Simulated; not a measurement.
# Cu_Al (+1) in a 72-atom cell of AlN (P6_3mc)

Wanted: the geometry of Cu_Al at charge +1 in AlN (P6_3mc), and the states that it brings. We take a cell of 72 host atoms with 1 Al taken out and 1 Cu put in.

Method: plane-wave PAW DFT, r2SCAN; relaxation and single points of a defect supercell at fixed charge in a uniform background.

## Step 1: The structure

The cell holds 72 atoms: 35 Al, 36 N and 1 Cu. Its edges and angles: a = 9.320 Å, b = 9.320 Å, c = 9.956 Å, α = 90.0°, β = 90.0°, γ = 120.0°. It derives from AlN (space group P6_3mc). Nearest the centre at fractional (0.444, 0.556, 0.500): Cu34 at 0.00 Å, N11 at 1.89 Å, N43 at 1.89 Å, N35 at 1.89 Å, N40 at 1.90 Å, Al9 at 3.07 Å, Al13 at 3.07 Å, Al41 at 3.07 Å. The cell carries charge +1.

As a file:

```xyz
72
Lattice="9.3196 0.0000 0.0000 -4.6598 8.0710 0.0000 0.0000 0.0000 9.9565" Properties=species:S:1:pos:R:3 pbc="T T T"
Al    1.5533    0.8968    2.4852
Al    0.0000    1.7936    4.9743
N     1.5533    0.8968    4.3848
N     0.0000    1.7936    1.8957
Al    1.5533    0.8968    7.4634
Al    0.0000    1.7936    9.9525
N     1.5533    0.8968    9.3631
N     0.0000    1.7936    6.8739
Al    0.0000    3.5871    2.4852
Al   -1.5533    4.4839    4.9743
N     0.0000    3.5871    4.3848
N    -1.5533    4.4839    1.8957
Al    0.0000    3.5871    7.4634
Al   -1.5533    4.4839    9.9525
N     0.0000    3.5871    9.3631
N    -1.5533    4.4839    6.8739
Al   -1.5533    6.2774    2.4852
Al   -3.1065    7.1742    4.9743
N    -1.5533    6.2774    4.3848
N    -3.1065    7.1742    1.8957
Al   -1.5533    6.2774    7.4634
Al   -3.1065    7.1742    9.9525
N    -1.5533    6.2774    9.3631
N    -3.1065    7.1742    6.8739
Al    4.6598    0.8968    2.4852
Al    3.1065    1.7936    4.9743
N     4.6598    0.8968    4.3848
N     3.1065    1.7936    1.8957
Al    4.6598    0.8968    7.4634
Al    3.1065    1.7936    9.9525
N     4.6598    0.8968    9.3631
N     3.1065    1.7936    6.8739
Al    3.1065    3.5871    2.4852
Cu    1.5533    4.4839    4.9743
N     3.1065    3.5871    4.3848
N     1.5533    4.4839    1.8957
Al    3.1065    3.5871    7.4634
Al    1.5533    4.4839    9.9525
N     3.1065    3.5871    9.3631
N     1.5533    4.4839    6.8739
Al    1.5533    6.2774    2.4852
Al    0.0000    7.1742    4.9743
N     1.5533    6.2774    4.3848
N     0.0000    7.1742    1.8957
Al    1.5533    6.2774    7.4634
Al    0.0000    7.1742    9.9525
N     1.5533    6.2774    9.3631
N     0.0000    7.1742    6.8739
Al    7.7663    0.8968    2.4852
Al    6.2130    1.7936    4.9743
N     7.7663    0.8968    4.3848
N     6.2130    1.7936    1.8957
Al    7.7663    0.8968    7.4634
Al    6.2130    1.7936    9.9525
N     7.7663    0.8968    9.3631
N     6.2130    1.7936    6.8739
Al    6.2130    3.5871    2.4852
Al    4.6598    4.4839    4.9743
N     6.2130    3.5871    4.3848
N     4.6598    4.4839    1.8957
Al    6.2130    3.5871    7.4634
Al    4.6598    4.4839    9.9525
N     6.2130    3.5871    9.3631
N     4.6598    4.4839    6.8739
Al    4.6598    6.2774    2.4852
Al    3.1065    7.1742    4.9743
N     4.6598    6.2774    4.3848
N     3.1065    7.1742    1.8957
Al    4.6598    6.2774    7.4634
Al    3.1065    7.1742    9.9525
N     4.6598    6.2774    9.3631
N     3.1065    7.1742    6.8739
```

Screening for the image-charge correction: ε∞ = (4.49, 4.49, 4.72), ε0 = (8.15, 8.15, 9.65), computed on the host (DFPT, PBEsol, on the r2SCAN cell), and a cell off the functional's own equilibrium shifts the ionic part.

The cell's shortest repeat is 9.3 Å.

Spin is on, and the cell's moment is fixed at 1 μB.

## Step 2: Geometry, r2SCAN

Random displacements of about 0.05 Å break the site symmetry at the start, so that the relaxation can reach a distorted minimum if there is one. Forces are taken at one point at (¼, ¼, ¼). The cell holds 1 electron fewer than the neutral one, with a uniform background that keeps it neutral on the whole. The electron count is odd, so at least one spin is unpaired; this run locks the moment at 1 μB.

qp1_M1.relax/input.yaml

```yaml
crystal:
  lattice:
    - [9.31956554, 9.0e-08, 0.0]
    - [-4.65978284, 8.07098046, 0.0]
    - [0.0, 0.0, 9.95647772]
  atoms:
    - { symbol: Al, position: [0.22222222, 0.11111111, 0.24960167] }
    - { symbol: Al, position: [0.11111111, 0.22222222, 0.49960167] }
    - { symbol: "N", position: [0.22222222, 0.11111111, 0.44039833] }
    - { symbol: "N", position: [0.11111111, 0.22222222, 0.19039833] }
    - { symbol: Al, position: [0.22222222, 0.11111111, 0.74960167] }
    - { symbol: Al, position: [0.11111111, 0.22222222, 0.99960167] }
    - { symbol: "N", position: [0.22222222, 0.11111111, 0.94039833] }
    - { symbol: "N", position: [0.11111111, 0.22222222, 0.69039833] }
    - { symbol: Al, position: [0.22222222, 0.44444444, 0.24960167] }
    - { symbol: Al, position: [0.11111111, 0.55555556, 0.49960167] }
    - { symbol: "N", position: [0.22222222, 0.44444444, 0.44039833] }
    - { symbol: "N", position: [0.11111111, 0.55555556, 0.19039833] }
    - { symbol: Al, position: [0.22222222, 0.44444444, 0.74960167] }
    - { symbol: Al, position: [0.11111111, 0.55555556, 0.99960167] }
    - { symbol: "N", position: [0.22222222, 0.44444444, 0.94039833] }
    - { symbol: "N", position: [0.11111111, 0.55555556, 0.69039833] }
    - { symbol: Al, position: [0.22222222, 0.77777778, 0.24960167] }
    - { symbol: Al, position: [0.11111111, 0.88888889, 0.49960167] }
    - { symbol: "N", position: [0.22222222, 0.77777778, 0.44039833] }
    - { symbol: "N", position: [0.11111111, 0.88888889, 0.19039833] }
    - { symbol: Al, position: [0.22222222, 0.77777778, 0.74960167] }
    - { symbol: Al, position: [0.11111111, 0.88888889, 0.99960167] }
    - { symbol: "N", position: [0.22222222, 0.77777778, 0.94039833] }
    - { symbol: "N", position: [0.11111111, 0.88888889, 0.69039833] }
    - { symbol: Al, position: [0.55555556, 0.11111111, 0.24960167] }
    - { symbol: Al, position: [0.44444444, 0.22222222, 0.49960167] }
    - { symbol: "N", position: [0.55555556, 0.11111111, 0.44039833] }
    - { symbol: "N", position: [0.44444444, 0.22222222, 0.19039833] }
    - { symbol: Al, position: [0.55555556, 0.11111111, 0.74960167] }
    - { symbol: Al, position: [0.44444444, 0.22222222, 0.99960167] }
    - { symbol: "N", position: [0.55555556, 0.11111111, 0.94039833] }
    - { symbol: "N", position: [0.44444444, 0.22222222, 0.69039833] }
    - { symbol: Al, position: [0.55555556, 0.44444444, 0.24960167] }
    - { symbol: Cu, position: [0.44444444, 0.55555556, 0.49960167], spin: 1.0 }
    - { symbol: "N", position: [0.55555556, 0.44444444, 0.44039833] }
    - { symbol: "N", position: [0.44444444, 0.55555556, 0.19039833] }
    - { symbol: Al, position: [0.55555556, 0.44444444, 0.74960167] }
    - { symbol: Al, position: [0.44444444, 0.55555556, 0.99960167] }
    - { symbol: "N", position: [0.55555556, 0.44444444, 0.94039833] }
    - { symbol: "N", position: [0.44444444, 0.55555556, 0.69039833] }
    - { symbol: Al, position: [0.55555556, 0.77777778, 0.24960167] }
    - { symbol: Al, position: [0.44444444, 0.88888889, 0.49960167] }
    - { symbol: "N", position: [0.55555556, 0.77777778, 0.44039833] }
    - { symbol: "N", position: [0.44444444, 0.88888889, 0.19039833] }
    - { symbol: Al, position: [0.55555556, 0.77777778, 0.74960167] }
    - { symbol: Al, position: [0.44444444, 0.88888889, 0.99960167] }
    - { symbol: "N", position: [0.55555556, 0.77777778, 0.94039833] }
    - { symbol: "N", position: [0.44444444, 0.88888889, 0.69039833] }
    - { symbol: Al, position: [0.88888889, 0.11111111, 0.24960167] }
    - { symbol: Al, position: [0.77777778, 0.22222222, 0.49960167] }
    - { symbol: "N", position: [0.88888889, 0.11111111, 0.44039833] }
    - { symbol: "N", position: [0.77777778, 0.22222222, 0.19039833] }
    - { symbol: Al, position: [0.88888889, 0.11111111, 0.74960167] }
    - { symbol: Al, position: [0.77777778, 0.22222222, 0.99960167] }
    - { symbol: "N", position: [0.88888889, 0.11111111, 0.94039833] }
    - { symbol: "N", position: [0.77777778, 0.22222222, 0.69039833] }
    - { symbol: Al, position: [0.88888889, 0.44444444, 0.24960167] }
    - { symbol: Al, position: [0.77777778, 0.55555556, 0.49960167] }
    - { symbol: "N", position: [0.88888889, 0.44444444, 0.44039833] }
    - { symbol: "N", position: [0.77777778, 0.55555556, 0.19039833] }
    - { symbol: Al, position: [0.88888889, 0.44444444, 0.74960167] }
    - { symbol: Al, position: [0.77777778, 0.55555556, 0.99960167] }
    - { symbol: "N", position: [0.88888889, 0.44444444, 0.94039833] }
    - { symbol: "N", position: [0.77777778, 0.55555556, 0.69039833] }
    - { symbol: Al, position: [0.88888889, 0.77777778, 0.24960167] }
    - { symbol: Al, position: [0.77777778, 0.88888889, 0.49960167] }
    - { symbol: "N", position: [0.88888889, 0.77777778, 0.44039833] }
    - { symbol: "N", position: [0.77777778, 0.88888889, 0.19039833] }
    - { symbol: Al, position: [0.88888889, 0.77777778, 0.74960167] }
    - { symbol: Al, position: [0.77777778, 0.88888889, 0.99960167] }
    - { symbol: "N", position: [0.88888889, 0.77777778, 0.94039833] }
    - { symbol: "N", position: [0.77777778, 0.88888889, 0.69039833] }
  host:
    repeats: [3, 3, 2]
    atoms:
      - { symbol: Al, position: [0.66666667, 0.33333333, 0.49920333] }
      - { symbol: Al, position: [0.33333333, 0.66666667, 0.99920333] }
      - { symbol: "N", position: [0.66666667, 0.33333333, 0.88079667] }
      - { symbol: "N", position: [0.33333333, 0.66666667, 0.38079667] }
total_charge: 1
basis:
  ecutwfc: 500
  xc_grid: 2
hamiltonian:
  xc: r2scan
  pseudopotentials: { kind: paw, paw: { folder: soft_1 } }
kpoints:
  mp_grid: { grid: [1, 1, 1], shift: [0.25, 0.25, 0.25] }
magnetization:
  spin_polarized: true
  initial_magnetization: 1
  spin_locking: { lock_magnetization: hard }
scf:
  occupations: { method: fixed }
  max_iter: 60
output:
  forces: true
  charged_corrections:
    epsilon: [4.49, 4.49, 4.72]
    static_epsilon: [8.15, 8.15, 9.65]
    defect_position: [0.444444, 0.555556, 0.499602]
relax:
  f_tol: 0.02
  max_steps: 80
  random_displacement: { amplitude: 0.05, seed: 9282 }
checkpoint:
  write: "../qp1_M1.relax.run"
  compress: false
  write_wavefunctions: true
  write_every: 100000
```

Launch:

```console
dft run input.yaml --threads 4 --pin off --max-ram 15073MiB --backend cpu --events-out ev --progress --plain --runs-dir out
```

Numbers of over 12 decimals in the logs are rounded to 6 here.

The log of the run:

```text
[... repeated set-up lines and file paths are left out, and long positions are rounded to six places ...]
Warning: This run holds its total moment fixed (magnetization.spin_locking.lock_magnetization: hard) and mixes its density by anderson or broyden (scf.mixing.algorithm, typed or taken by auto). [...]
Engine: dft, x86_64-unknown-linux-gnu
Pseudopotentials: kind: paw
Pseudopotential: Al, paw, valence charge 3, recommended cutoff 500 eV (meta_gga), soft_1/Al.paw
Pseudopotential: N, paw, valence charge 5, recommended cutoff 500 eV (meta_gga), soft_1/N.paw
Pseudopotential: Cu, paw, valence charge 19, recommended cutoff 500 eV (meta_gga), soft_1/Cu.paw
Functional definition: r2SCAN
  parameter k0 = 0.174
  parameter k1 = 0.065
  parameter a1 = 4.9479
  exchange = r2scan_x(k0 = k0, k1 = k1, a1 = a1)
  correlation = r2scan_c
Crystal: 72 atoms, lattice volume = 748.907 Å³
Basis set: ecut = 500 eV, 18913 PW (Γ), exchange–correlation on 144×144×150 points (8 copies of the dense FFT grid, shifted against one another)
Bands: 224, of which v1, the nominal top of the filled ones, is band 152 counted from 1 (151 counted from 0)
Symmetry: 1 space group operations
k-points: 1
Non-local potential: Al, projectors of the file, l = 0: 2, l = 1: 2, l = 2: 1
Non-local potential: N, projectors of the file, l = 0: 2, l = 1: 2, l = 2: 1
Non-local potential: Cu, projectors of the file, l = 0: 3, l = 1: 2, l = 2: 3, l = 3: 1
PAW form: soft (Blöchl's): semilocal exchange-correlation on the pseudo side does not see the compensation charge
PAW frozen core: Al, regenerated for the run's functional (the file was generated under x = pbe(κ = 0.804, μ = 0.219515), c = pbe(β = 0.066725))
PAW frozen core: N, regenerated for the run's functional (the file was generated under x = pbe(κ = 0.804, μ = 0.219515), c = pbe(β = 0.066725))
PAW frozen core: Cu, regenerated for the run's functional (the file was generated under x = pbe(κ = 0.804, μ = 0.219515), c = pbe(β = 0.066725))
PAW one-centre angular grid: Al, 302 points (default); XC on 160 Gauss nodes
PAW one-centre angular grid: N, 302 points (default); XC on 160 Gauss nodes
PAW one-centre angular grid: Cu, 590 points (default); XC on 160 Gauss nodes
Initial density: superposition of atomic densities (chi_scale 0.1, normalization cell, long waves kept (reshape's long-wave potential 0.30 eV rms))
Starting moments: Σ|m| = 1 μB on 1 of 72 sites
Initial wavefunctions: pseudopotential atomic-orbital guess
Functional: x = r2scan, c = r2scan; τ floored in thin density (d = 2e-4 eV/Å³)
SCF iter   1: F=—  HF=-39552.327384 eV  |F-HF|=—  |Δ(HF+E_count)|=         —  Δρ=7.17e-2 (↑6.75e-2 ↓7.17e-2)  dr2=1.69e2  dr2_τ=4.68e0  dr2_m=1.01e0  M=1.000 μB ∫|m|=1.499 μB  β_m=1.20  ethr=3.10e-3  ⟨swp⟩=5.5  Hψ=1476  notcnv=0  defer=140
preconditioner: auto → Resta (q_TF=auto, 2.346 Å⁻¹)  ε∞=3.4  [insulator: Δε(μ)=0.065 eV  Ē_g=15.190 eV  n_scr=162 (ndim 8)  ℏωp=23.3 eV  f_vac=0.000  ε∞_Penn≈3.4]
spin=Collinear: Resta preconditioning applied to the charge; magnetization (m = ρ↑ − ρ↓) channel mixes plain (no charge-response kernel on spin).
SCF iter   2: F=—  HF=-39518.563353 eV  |F-HF|=—  |Δ(HF+E_count)|=    3.38e1  Δρ=3.93e-2 (↑3.63e-2 ↓3.93e-2)  dr2=4.95e1  dr2_τ=3.60e-1  dr2_m=4.32e-1  M=1.000 μB ∫|m|=1.873 μB  β_m=1.20  ethr=3.10e-3  ⟨swp⟩=3.0  Hψ=776  notcnv=0  defer=141  κ⁻¹=1.0e0(r=1)
SCF iter   3: F=—  HF=-39515.649273 eV  |F-HF|=—  |Δ(HF+E_count)|=    2.91e0  Δρ=3.64e-2 (↑2.23e-2 ↓3.64e-2)  dr2=2.00e1  dr2_τ=1.33e-1  dr2_m=1.21e0  M=1.000 μB ∫|m|=1.907 μB  β_m=1.20  ethr=3.10e-3  ⟨swp⟩=2.5  Hψ=700  notcnv=0  defer=139  κ⁻¹=7.3e-1(r=2)
SCF iter   4: F=—  HF=-39515.336772 eV  |F-HF|=—  |Δ(HF+E_count)|=   3.13e-1  Δρ=1.58e-2 (↑1.52e-2 ↓1.58e-2)  dr2=4.16e0  dr2_τ=5.13e-2  dr2_m=3.25e-2  M=1.000 μB ∫|m|=2.163 μB  β_m=1.20  ethr=3.10e-3  ⟨swp⟩=2.5  Hψ=774  notcnv=0  defer=139  κ⁻¹=3.3e-2(r=3)
SCF iter   5: F=—  HF=-39515.827805 eV  |F-HF|=—  |Δ(HF+E_count)|=   4.91e-1  Δρ=1.01e-2 (↑9.75e-3 ↓1.01e-2)  dr2=1.59e0  dr2_τ=2.05e-2  dr2_m=6.12e-3  M=1.000 μB ∫|m|=2.168 μB  β_m=1.20  ethr=1.37e-3  ⟨swp⟩=2.0  Hψ=392  notcnv=0  defer=141  κ⁻¹=5.5e-3(r=4)
SCF iter   6: F=—  HF=-39516.011675 eV  |F-HF|=—  |Δ(HF+E_count)|=   1.84e-1  Δρ=1.99e-3 (↑1.45e-3 ↓1.99e-3)  dr2=4.80e-2  dr2_τ=8.07e-4  dr2_m=3.31e-3  M=1.000 μB ∫|m|=2.156 μB  β_m=1.20  ethr=5.26e-4  ⟨swp⟩=2.0  Hψ=546  notcnv=0  defer=140  κ⁻¹=4.6e-4(r=5)
SCF iter   7: F=—  HF=-39516.016275 eV  |F-HF|=—  |Δ(HF+E_count)|=   4.60e-3  Δρ=1.09e-3 (↑1.06e-3 ↓1.09e-3)  dr2=2.04e-2  dr2_τ=2.48e-4  dr2_m=1.15e-4  M=1.000 μB ∫|m|=2.155 μB  β_m=1.20  ethr=1.58e-5  ⟨swp⟩=2.0  Hψ=619  notcnv=0  defer=141  κ⁻¹=1.4e-4(r=6)
SCF iter   8: F=—  HF=-39516.015916 eV  |F-HF|=—  |Δ(HF+E_count)|=   3.59e-4  Δρ=4.99e-4 (↑4.99e-4 ↓4.84e-4)  dr2=3.81e-3  dr2_τ=7.02e-5  dr2_m=5.50e-5  M=1.000 μB ∫|m|=2.160 μB  β_m=1.20  ethr=6.73e-6  ⟨swp⟩=2.0  Hψ=501  notcnv=0  defer=141  κ⁻¹=4.0e-5(r=7)
SCF iter   9: F=—  HF=-39516.016204 eV  |F-HF|=—  |Δ(HF+E_count)|=   2.88e-4  Δρ=3.33e-4 (↑3.33e-4 ↓3.33e-4)  dr2=1.77e-3  dr2_τ=3.04e-5  dr2_m=8.16e-6  M=1.000 μB ∫|m|=2.164 μB  β_m=1.20  ethr=1.26e-6  ⟨swp⟩=2.0  Hψ=587  notcnv=0  defer=141  κ⁻¹=6.3e-6(r=8)
[...]
relax step   7: F+E_penalty+E_count = -39518.28962462 eV  Δ(F+E_penalty+E_count) = -1.425e-4 eV  max|allowed force component| = 3.571e-3 eV/Å  Δτ_max = 0.0034 Å  (8 SCF iters, accepted)
NSCF: frozen V_eff on 1 k-points
the band table was solved once a step of the walk had ended and its energy, with any forces and stress, was formed, with the checks that follow a solve (2461 applications of the Hamiltonian). They found nothing against the state; [...]
iter 1 solved again at ethr=4.63e-12 eV; its pass at ethr=3.10e-3 eV (dr2=1.40e-8 eV) is discarded
SCF iter   1: F=—  HF=-39518.289625 eV  |F-HF|=—  |Δ(HF+E_count)|=         —  Δρ=1.03e-6 (↑9.39e-7 ↓1.03e-6)  dr2=1.41e-8  dr2_τ=2.12e-10  dr2_m=1.19e-9  M=1.000 μB ∫|m|=2.166 μB  β_m=1.20  ethr=4.63e-12  ⟨swp⟩=1.0  Hψ=1246  notcnv=0
SCF iter   2: F=-39518.289625 eV  HF=-39518.289625 eV  |F-HF|=2.02e-8  |Δ(HF+E_count)|=   1.24e-8  Δρ=7.70e-7 (↑7.70e-7 ↓7.30e-7)  dr2=7.63e-9  dr2_τ=9.39e-11  dr2_m=6.85e-10  M=1.000 μB ∫|m|=2.166 μB  ethr=4.63e-12  ⟨swp⟩=3.0  Hψ=761  notcnv=0
SCF 8 converged in 2 iterations: F = -39518.289625 eV  dr2 = 7.63e-9
NSCF: frozen V_eff on 1 k-points
the band table was solved once a step of the walk had ended and its energy, with any forces and stress, was formed, with the checks that follow a solve (1607 applications of the Hamiltonian). They found nothing against the state; [...]
SCF converged after 2 iterations
Stability not checked: this state was not tested for a lower state beside it, because the mixer in use, unlike msr1, does not test its closes by its own steps (another_mixer; see scf.mixing.algorithm and scf.lower_state_search)
Magnetization: 1.0000 μB (152.0000 up, 151.0000 down)
Absolute magnetization: 2.2912 μB (∫|ρ↑−ρ↓|, with the PAW one-centre terms)
Spin contamination: 0.8700 ħ² per cell (⟨S²⟩ above its minimum at these occupations)
Per-site moments (μB) at R_I (Å): [(-0.000130971, 0.777627), (-0.0028725, 0.773957), (-0.00119485, 0.773387), [... 69 left out ...]
Free energy (F): -39518.289625 eV
Harris-Foulkes:  -39518.289625 eV  (|F-HF|=2.02e-8)
Internal energy: -39518.289625 eV  (E = F + TS)
E sigma→0 (E₀):  -39518.289625 eV
Fermi energy:    6.859730 (↑ 6.859730, ↓ 6.841451) eV
--- Per-component energies (eV) ---
  E_band       = -157.443953
  E_kinetic    = 5888.306668
  E_local      = -15177.031430  (includes V_loc(G=0)·N_el)
  E_nonlocal   = 2445.401046
  E_hartree    = 6191.256512
  E_xc         = -3481.142839
  E_vxc        = -4285.274493  (∫ρ·V_xc dr)
  E_paw        = -23120.993316  (= ΣΔE_a)
  E_vpaw       = -1641.291622  (= ΣTr[D̂ρ^β])
  E_aug_tail   = 0.000868  (compensation charges beyond the density's cutoff)
  E_vtau       = 229.930698  (kinetic-family band-sum trace: ∫τ·v_τ [+ j·A + Jᵃ·Aᵃ] dr)
  E_ewald      = -12260.617910
  E_core_change = -3.469223  (= ΣΔE_core)
  E_smearing   = -0.000000  (= −TS)
  E_closure    = 0.000000  (closes the sum)
  E_deformation_potential = 17.260200  (in the stress; not in F)
  Σ components = -39518.289625   (vs F -39518.289625, Δ=0.00e0)
--- Forces (eV/Å), atoms counted from 1 ---
  atom   1  Al     0.00010075     0.00011848    -0.00029274
  atom   2  Al     0.00044530     0.00054875     0.00109001
  [... 6 atoms left out ...]
  atom   9  Al    -0.00137374     0.00088124     0.00256487
  [... 1 atom left out ...]
  atom  11  N     -0.00087908    -0.00157465    -0.00023548
  [... 1 atom left out ...]
  atom  13  Al     0.00051781    -0.00118935    -0.00108271
  [... 20 atoms left out ...]
  atom  34  Cu    -0.00342356     0.00264804    -0.00385550
  atom  35  N      0.00201833    -0.00186054    -0.00098909
  [... 1 atom left out ...]
  atom  37  Al    -0.00056424    -0.00115564    -0.00059894
  [... 2 atoms left out ...]
  atom  40  N      0.00007415     0.00003829    -0.00179585
  atom  41  Al    -0.00027316     0.00118031     0.00178956
  [... 1 atom left out ...]
  atom  43  N      0.00078196     0.00068256     0.00160098
  [... 1 atom left out ...]
  atom  45  Al     0.00021655     0.00108850    -0.00093524
  [... 27 atoms left out ...]
  max |Σ_I F_I| component: 3.53e-2 eV/Å
--- Charged-cell corrections in eV (Makov–Payne, q = +1.000 e, ε = [8.150, 8.150, 9.650]) ---
  F (periodic)     = -39518.289625  (uncorrected; the corrections below are reported, never added to it)
  E_corr1          = +0.262777  (monopole, q²α_M/2ε̄L, of the cell on which ε is isotropic)
  F Makov-Payne    = -39518.026847  (F + E_corr1; no measured alignment; for a localised charge, not one spread in a band: unchecked)
  no potential alignment in this run, which stands beside a crystal: run the host's input off dft write-host-input, and read the two finished runs by dft place-levels (neither reads a slab, a wire or a sheet, whose cell leaves a vacuum)
--- Band table (eV) ---
  k-point 0 ↑: bands = ["-110.2731", "-66.2232", "-66.1508", "-65.7963", [... 216 left out ...] "17.8790", "17.9016", "17.9277", "17.9468"]
  k-point 0 ↓: bands = ["-109.6746", "-65.7321", "-65.4699", "-65.2225", [... 216 left out ...] "17.8874", "17.9316", "17.9410", "17.9731"]
--- Relaxed structure (7 steps of the walk, 6 accepted, 0 SCFs on fresh bases) ---
  F+E_penalty+E_count = -39518.28962462 eV   max|allowed force component| = 3.571e-3 eV/Å
  atoms:
    - { symbol: Al, position: [0.221748, 0.109718, 0.248979] }
    - { symbol: Al, position: [0.109244, 0.217808, 0.500459] }
    [... 6 atoms left out ...]
    - { symbol: Al, position: [0.222466, 0.443031, 0.246581] }
    [... 1 atom left out ...]
    - { symbol: N, position: [0.215111, 0.438899, 0.439139] }
    [... 1 atom left out ...]
    - { symbol: Al, position: [0.217743, 0.441899, 0.748931] }
    [... 20 atoms left out ...]
    - { symbol: Cu, position: [0.444423, 0.556970, 0.497579] }
    - { symbol: N, position: [0.557382, 0.440392, 0.437976] }
    [... 1 atom left out ...]
    - { symbol: Al, position: [0.557162, 0.442404, 0.748738] }
    [... 2 atoms left out ...]
    - { symbol: N, position: [0.444268, 0.556498, 0.692343] }
    - { symbol: Al, position: [0.555747, 0.776660, 0.245991] }
    [... 1 atom left out ...]
    - { symbol: N, position: [0.561455, 0.787553, 0.439056] }
    [... 1 atom left out ...]
    - { symbol: Al, position: [0.558004, 0.782432, 0.749238] }
    [... 27 atoms left out ...]
```

Wall time 2.9 min (4 threads of Intel Xeon Platinum 8375C at 2.90GHz (Ice Lake), shared host); peak memory 2.8 GiB.

(Part 1 of 2 ends here.)

[Logs are printed without paths, hosts, clocks, repeated set-up lines and the standing remarks that a program may print on its own settings, such as how far it seeks lower states.]

[Hosts, paths, dates, database ids (printed as entryN), source tags and the programs' standing remarks are cut or masked in the printed files.]

[A defect's name tells the site on which it was built; relaxed atoms can leave that site.]

[For some hosts the program warned that the k-mesh of the response run may be too coarse for force constants and the static dielectric constant; such warnings are not shown here.]
